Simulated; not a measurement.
# Charge state −1 of V_Al in AlH3 (R-3c), part 2 of 2

Aim: the structure, spin and electronic states of V_Al in AlH3 (R-3c) with charge −1. The model is a cell of 64 host atoms with 1 Al taken out.

Plane-wave PAW DFT, PBEsol; relaxation and single points of a defect supercell at fixed charge in a uniform background.

So far. Step 2 (Relaxing the atoms, PBEsol): Among the atoms that came to bonding distance: H43–H28 0.80 Å (from 2.46).

### 3. Levels and charges at this geometry

Level of this step: plane-wave PAW DFT, PBEsol; single point of a charged defect supercell on the structure relaxed with PBEsol.

Defect states can disperse in a cell of this size, so the energy is taken again at a 2×2×2 shifted mesh, on the relaxed structure. This run also reports how far each state near the gap is spread.

The sampling is now a 2×2×2 shifted mesh.

The input, qm1.point/input.yaml:

```yaml
crystal:
  checkpoint: "../qm1.relax_smeared.run"
  host: checkpoint
total_charge: -1
basis:
  ecutwfc: 420
  xc_grid: 2
hamiltonian:
  xc: pbesol
kpoints:
  mp_grid: { grid: [2, 2, 2], shift: [0.5, 0.5, 0.5] }
scf:
  occupations: { method: fermi_dirac, width: 0.01 }
  max_iter: 100
output:
  forces: true
  eigenvalues: true
  charged_corrections:
    epsilon: [4.97, 4.97, 5.17]
    static_epsilon: [11.61, 11.61, 14.44]
    defect_position: [0.5, 0.5, 0.5]
  eigenstates: { localisation: true }
  populations: true
  band_densities: [{ bands: [v1, v1] }, { bands: [c1, c1] }]
  write_density: true
  write_potential: true
  volumetric_format: npy
checkpoint:
  read: "../qm1.relax_smeared.run"
  write: "../qm1.point.run"
  compress: false
  write_wavefunctions: false
  write_every: 100000
```

On the command line:

```sh
$ dft run input.yaml --threads 2 --pin off --max-ram 3768MiB --backend cpu --events-out ev --progress --plain --runs-dir out
```

Numbers of over 12 decimals in the logs are rounded to 6 here.

What it wrote:

```text
[...]
crystal.checkpoint: the structure is that of <dir>, a `relax` run, at its step 19: its result, under pbesol at a charge of -1 e; 63 atoms read, 0 with a starting moment; crystal.structure_sha256 for this input is
[...]
Crystal: 63 atoms, lattice volume = 513.518 Å³
Basis set: ecut = 420 eV, 10017 PW (Γ), exchange–correlation on 128×128×128 points (8 copies of the dense FFT grid, shifted against one another)
Bands: 110, of which v1, the nominal top of the filled ones, is band 47 counted from 1 (46 counted from 0)
Symmetry: 1 space group operations
[...]
k-points: 4 of 8 (time reversal used)
[...]
iter 1 solved again at ethr=3.01e-5 eV; its pass at ethr=3.10e-3 eV (dr2=2.83e-2 eV) is discarded
[...]
SCF iter   6: F=-8613.217317 eV  HF=-8613.217317 eV  |F-HF|=5.15e-8  |Δ(HF+E_count)|=   1.33e-6  Δρ=1.88e-6  dr2=4.09e-8  ethr=1.06e-10  ⟨swp⟩=16.5  Hψ=3633  notcnv=0
SCF 1 converged in 6 iterations: F = -8613.217317 eV  dr2 = 4.09e-8
[...]
SCF converged after 6 iterations
Free energy (F): -8613.217317 eV
[...]
Internal energy: -8613.217317 eV  (E = F + TS)
E sigma→0 (E₀):  -8613.217317 eV
Fermi energy:    3.033698 eV
[...]
--- Forces (eV/Å), atoms counted from 1 ---
  atom   1  Al    -0.01134450    -0.01716889    -0.05874000
  atom   2  Al     0.01136059    -0.00804957    -0.00884932
  [... 10 atoms left out ...]
  atom  13  H     -0.01388911     0.12139021     0.14999653
  atom  14  H      0.05376876    -0.03919488    -0.03089792
  [... 2 atoms left out ...]
  atom  17  Al     0.04182332     0.01485504     0.05174037
  [... 3 atoms left out ...]
  atom  21  H     -0.07605148     0.00842122     0.00467727
  [... 1 atom left out ...]
  atom  23  H      0.09177316     0.01344105     0.02440004
  [... 4 atoms left out ...]
  atom  28  H      0.06928969     0.06182912     0.05584809
  [... 9 atoms left out ...]
  atom  38  H     -0.08048597    -0.10736983     0.14167450
  [... 4 atoms left out ...]
  atom  43  H     -0.01433099     0.04142068    -0.00310248
  [... 4 atoms left out ...]
  atom  48  H      0.04756328    -0.01108828    -0.02863736
  [... 7 atoms left out ...]
  atom  56  H      0.02191520    -0.07713376    -0.08205489
  [... 7 atoms left out ...]
  max |Σ_I F_I| component: 4.53e-5 eV/Å
[...]
F Makov-Payne    = n/a  (the rows are of the electrons' constant alone; dft place-levels tells what screens the charge)
[...]
--- Band table (eV) ---
[...]
[... further k-points left out ...]
--- Löwdin populations: 63 sites ---
  site symbol       q [e]
     0     Al      2.3796
     1     Al      2.3849
  [... 10 atoms left out ...]
    12      H      1.2181
    13      H      1.2095
  [... 2 atoms left out ...]
    16     Al      2.4314
  [... 3 atoms left out ...]
    20      H      1.1991
  [... 1 atom left out ...]
    22      H      1.2250
  [... 4 atoms left out ...]
    27      H      0.8829
  [... 9 atoms left out ...]
    37      H      1.2013
  [... 4 atoms left out ...]
    42      H      0.9737
  [... 4 atoms left out ...]
    47      H      1.1937
  [... 7 atoms left out ...]
    55      H      1.2233
  [... 7 atoms left out ...]
  spilling = 0.009290 (of n_electrons = 94.000000)
--- Band densities, each state counted as filled ---
  window                                       electrons  max residual (eV)  cut levels
  bands: [v1, v1]                               2.000000             2.0e-9           0
  bands: [c1, c1]                               2.000000             4.9e-4           0
```

The job ended after 26 s (2 threads of Arm Neoverse V1, shared host; peak memory 0.93 GiB; 50 s of CPU time).

Reading the cycles: dr2 is the Hartree energy of the density residual (eV), the measure of convergence; HF is the Harris–Foulkes estimate of the energy, which meets the free energy F at convergence.

Under PBEsol at a 2×2×2 shifted mesh the largest force component on this structure is 0.15 eV/Å, so it isn't at rest in these settings.

States next to the filling edge at the first k-point, on the run's own zero (eigenstates.tsv). The participation number counts the atoms that a state is spread over, of 63; bands count from 0.

| spin | band | energy (eV) | occupation | participation | largest share on | share |
| --- | --- | --- | --- | --- | --- | --- |
| both | 41 | 0.776 | 2.00 | 28.4 | H8 | 0.08 |
| both | 42 | 0.834 | 2.00 | 27.2 | H6 | 0.09 |
| both | 43 | 0.939 | 2.00 | 30.3 | H52 | 0.10 |
| both | 44 | 1.369 | 2.00 | 9.9 | H23 | 0.26 |
| both | 45 | 1.457 | 2.00 | 9.5 | H13 | 0.27 |
| both | 46 | 1.620 | 2.00 | 8.7 | H38 | 0.28 |
| both | 47 | 4.220 | 0.00 | 44.5 | Al2 | 0.05 |
| both | 48 | 4.758 | 0.00 | 51.2 | Al41 | 0.06 |
| both | 49 | 4.806 | 0.00 | 53.7 | Al50 | 0.04 |
| both | 50 | 4.979 | 0.00 | 54.6 | Al1 | 0.04 |
| both | 51 | 5.436 | 0.00 | 49.1 | Al41 | 0.06 |

Under PBEsol at the first k-point of a 2×2×2 shifted mesh, the highest filled state is spread over 9 of 63 atoms, and the lowest empty one, 2.60 eV above it, is spread over 45 of 63 atoms.

Valence electrons by atom (Löwdin), nearest atoms first, with the excess over far atoms of the same element, which can also hold differences between inequivalent host sites (the log counts sites from 0):

| atom | distance from the centre (Å) | electrons | excess |
| --- | --- | --- | --- |
| H28 | 1.36 | 0.883 | -0.321 |
| H43 | 1.73 | 0.974 | -0.230 |
| H23 | 1.75 | 1.225 | 0.021 |
| H56 | 1.82 | 1.223 | 0.019 |
| H13 | 1.85 | 1.218 | 0.014 |
| H38 | 1.88 | 1.201 | -0.003 |
| Al17 | 2.98 | 2.431 | 0.057 |
| H48 | 3.02 | 1.194 | -0.010 |

Smooth density of the highest filled band in the ac plane at fractional y = 0.500, through the centre, with atoms of H and Al within 0.45 Å of it.

Ten steps, logarithmic in the rise over the least value, from '0' (0.00 Å⁻³) to '9' (0.21 Å⁻³), each cell a mean:
```
00000000000000001110011210
01100000000000001111111110
12221000000001111000011100
13432100000001121000000000
13553100000000122100000000
12454210000000122200001100
01233210001000011110001110
00122110000000000000000010
00011100000000000000000000
00000000000000000000011000
00110000000000000000112100
00110000000000011000012210
00000000000000001100012221
00000000001111100000001221
00000000000123331000000111
00110000000134665310000000
01221011210135788631001110
00122111343124699863212220
00011101345312579875323331
10000000234421356765322332
10000000123431024554311222
10000000012222001222100011
00000000001111100000000000
00000000000000011000011110
```
Columns run along a (9.3 Å), rows up along c (9.3 Å). Atoms in or near the plane, at fractional coordinates: H at (0.13, 0.29), H at (0.13, 0.80), Al at (0.01, 0.00), H at (0.38, 0.20), Al at (0.00, 0.49), H at (0.63, 0.27), H at (0.39, 0.71), H at (0.63, 0.79), Al at (0.51, 0.00), H at (0.89, 0.19), H at (0.88, 0.70).

Smooth density of the lowest empty band in the ac plane at fractional y = 0.500, through the centre, with atoms of H and Al within 0.45 Å of it.

Ten steps, logarithmic in the rise over the least value, from '0' (0.01 × 1e-2 Å⁻³) to '9' (2.43 × 1e-2 Å⁻³), each cell a mean:
```
67886312247887776412324677
78887522214789998631332367
78887632222479999751233235
46777642233247899863134432
34566543233334688765324443
44454444444433356665445544
44444344566543334444566654
33444324566543444323567775
42344323566643344432468887
64223322356543344543357888
66422322234443234454346887
66542222123332223444424776
66653111111222212234432466
67765212100012221123443246
67776322221002332112344324
46665422332112444310244432
34565322344312466531134554
44454322344322467653224554
44444333345421246665444554
33343334455531124555556654
42233334567653112334567776
65212234678775421223468887
77630123578876542121358887
67763112368876664122136887
```
Columns run along a (9.3 Å), rows up along c (9.3 Å). Atoms in or near the plane, at fractional coordinates: H at (0.13, 0.29), H at (0.13, 0.80), Al at (0.01, 0.00), H at (0.38, 0.20), Al at (0.00, 0.49), H at (0.63, 0.27), H at (0.39, 0.71), H at (0.63, 0.79), Al at (0.51, 0.00), H at (0.89, 0.19), H at (0.88, 0.70).

Electrostatic potential energy in the ac plane at fractional y = 0.500, through the centre, with atoms of H and Al within 0.45 Å of it. With pseudopotentials it is smooth inside the atoms' cores, unlike the true potential.

Ten even steps from '0' (-15 eV) to '9' (8 eV), each cell a mean:
```
43047899986214303789998621
00037899998620002689999862
42247889998874224688999987
76567888888887656789999998
87447898877888745889988899
98636898742688863789986689
99878899840178987789985158
89999999863268999899987447
78999999876788999999987545
36899999998889999999986311
12589999999999999999986202
51268999999999999999987303
43047999999999999999998621
11037899999999999999999862
42247899999999999999999987
76567899999999999999999998
87447899888999855999998899
98526899856899940599997789
99877899830589984589997258
89998899873478999899998537
78999999875457899999987655
36899998863002589999986311
12689999862021158999986202
51268999874035216899987304
```
Columns run along a (9.3 Å; values clipped at the 3rd and 97th percentile), rows up along c (9.3 Å). Atoms in or near the plane, at fractional coordinates: H at (0.13, 0.29), H at (0.13, 0.80), Al at (0.01, 0.00), H at (0.38, 0.20), Al at (0.00, 0.49), H at (0.63, 0.27), H at (0.39, 0.71), H at (0.63, 0.79), Al at (0.51, 0.00), H at (0.89, 0.19), H at (0.88, 0.70).

From the caveats of place-levels on the PBEsol run of this state at a 2×2×2 shifted mesh, each cut to its opening words:

- charge −1: how wide its charge is, is not read beside other atoms or cores, and a band state would take no correction
- charge −1: the host's ions (past the first shell or, of a walk that freed a part, those that it held) aren't shown at rest: they stand up to 0.304 Å off their sites, 0.54 [...]
- charge −1: its sublattices stand up to 0.0422 Å off the host's, which by the two runs' forces adds about -0.02 eV to its energy against the host's, and moves the band [...]
- charge −1: its displacements don't fall off away from the defect: farther atoms stand 0.063 Å off the host's places

### 4. Outcome

| Quantity | Value |
| --- | --- |
| charge | −1 |
| total moment | none, the run has no spin polarisation |
| energy gained in the first finished relaxation of this state as set up | 4.51 eV, from the randomly displaced start |
| largest displacement from the ideal sites | 2.34 Å |
| atoms nearest to the centre | H 1.36, H 1.73, H 1.75, H 1.82, H 1.85, H 1.88 Å |
| correction by place-levels, image charge and alignment (PBEsol) | 0.59 eV |
| highest filled state at the first k-point | spread over 9 of 63 atoms |
| lowest empty state at the first k-point | 2.60 eV above it, spread over 45 of 63 atoms |

At charge −1 the cell relaxes by 4.51 eV from its start (a figure that depends in part on that start) in its first finished relaxation; after the last one (PBEsol) atoms stand up to 2.34 Å from the ideal sites; at the first k-point the highest filled state is spread over 9 of 63 atoms and the lowest empty one lies 2.60 eV above it. place-levels (PBEsol) holds charge −1 at 0 μB (lowest) and 2 μB (1.76 eV over the lowest), and puts (0/−1) at 2.16 eV (with band filling) (no change of the lowest state) and (−1/−2) at 2.33 eV (with band filling) above the valence top, with a gap of 2.33 eV. The energy fell by 4.508 eV from the randomly displaced start; against the sites as typed, H43 ends farthest off, by 2.34 Å, once the mean shift is taken out. Fixed occupations did not converge here, and a width of 0.01 eV did. Limits: the images are only 8.7 Å apart; PBEsol makes the gap too small and tends to spread out bound carriers; force components of up to 0.15 eV/Å remain in a run at the final settings.

[Logs are printed without paths, hosts, clocks, repeated set-up lines and the standing remarks that a program may print on its own settings, such as how far it seeks lower states.]

[Hosts, paths, dates, database ids (printed as entryN), source tags and the programs' standing remarks are cut or masked in the printed files.]

[A defect's name tells the site on which it was built; relaxed atoms can leave that site.]

[For some hosts the program warned that the k-mesh of the response run may be too coarse for force constants and the static dielectric constant; such warnings are not shown here.]
